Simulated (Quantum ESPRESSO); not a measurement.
Computed results, one entry a study.

### TiC (Fm-3m): zone-centre phonons

It takes space group Fm-3m (No. 225, cubic). Conventional cell: a = 4.263 Å, b = 4.263 Å, c = 4.263 Å, α = 90.00°, β = 90.00°, γ = 90.00°. Nearest to Ti lie 6 C at 2.13 Å. Nearest to C lie 6 Ti at 2.13 Å. Farther neighbours are not listed.

```xyz
2
Lattice="-2.1315 0.0000 2.1315 0.0000 2.1315 2.1315 -2.1315 2.1315 0.0000" Properties=species:S:1:pos:R:3 pbc="T T T"
Ti    0.0000    0.0000    0.0000
C    -2.1315    2.1315    2.1315
```

| Property | Result |
| --- | --- |
| method | DFT LDA, scalar-relativistic, plane waves, PseudoDojo norm-conserving pseudopotentials |
| program | Quantum ESPRESSO 7.5 |
| settings of one run | cutoff 92 Ry, 16×16×16 k-mesh, Marzari-Vanderbilt occupations, smearing width 0.02 Ry, response threshold 1.00e-18, q point (0, 0, 0) |
| notes | The database entry behind the starting cell differs from later determinations by our own check (0.1 to 0.3 % short, probably kX units). These are harmonic frequencies at zero temperature: anharmonic shifts and linewidths and thermal expansion are left out. In a metal the frequencies hang on the k mesh and the smearing, most of all near Kohn anomalies. |
| space group after relaxation | Fm-3m |
| volume per atom | 9.68 Å³ |
| highest optical zone-centre mode (no LO-TO term) | 552.2 cm⁻¹ |
| imaginary optical modes at the zone centre (no q mesh in this session) | none |

At the LDA level the optical modes of TiC (Fm-3m) at the zone centre lie at 552 cm⁻¹. Over the series in V/V0 the highest listed mode runs from 493.4 to 614.9 cm⁻¹.

Measured cost of this study's runs, whether or not they are used above (LDA, TiC, 2 atoms), on shared hosts:

| program | run | k-mesh | cutoff | hardware | runs | wall time |
| --- | --- | --- | --- | --- | --- | --- |
| Quantum ESPRESSO's pw.x | SCF | 8×8×8 | 92 Ry | 4 MPI ranks of Arm Neoverse V2 | 1 | 3.9 s |
| Quantum ESPRESSO's pw.x | cell relaxation | 14×14×14 | 110 Ry | 4 MPI ranks of Arm Neoverse V2 | 1 | 92 s |
| Quantum ESPRESSO's pw.x | SCF | 16×16×16 | 92 Ry | 4 MPI ranks of Arm Neoverse V2 | 7 | 22 to 26 s each |
| Quantum ESPRESSO's ph.x | phonons by linear response | 16×16×16 | 92 Ry | 4 MPI ranks of Arm Neoverse V2 | 7 | 3.3 to 3.5 min each |
| Quantum ESPRESSO's dynmat.x | zone-centre modes, IR and Raman | 16×16×16 | 92 Ry | 1 thread of Arm Neoverse V2 | 1 | 0.46 s |

Each time is that of one step. Some steps read the files of earlier runs, which need not all be listed here.

[Host names and launcher messages were left out of these logs when they were recorded.]

[Logs are printed without paths, hosts, clocks, repeated set-up lines and the standing remarks that a program may print on its own settings, such as how far it seeks lower states.]

[Hosts, paths, dates, database ids (printed as entryN), source tags and the programs' standing remarks are cut or masked in the printed files.]
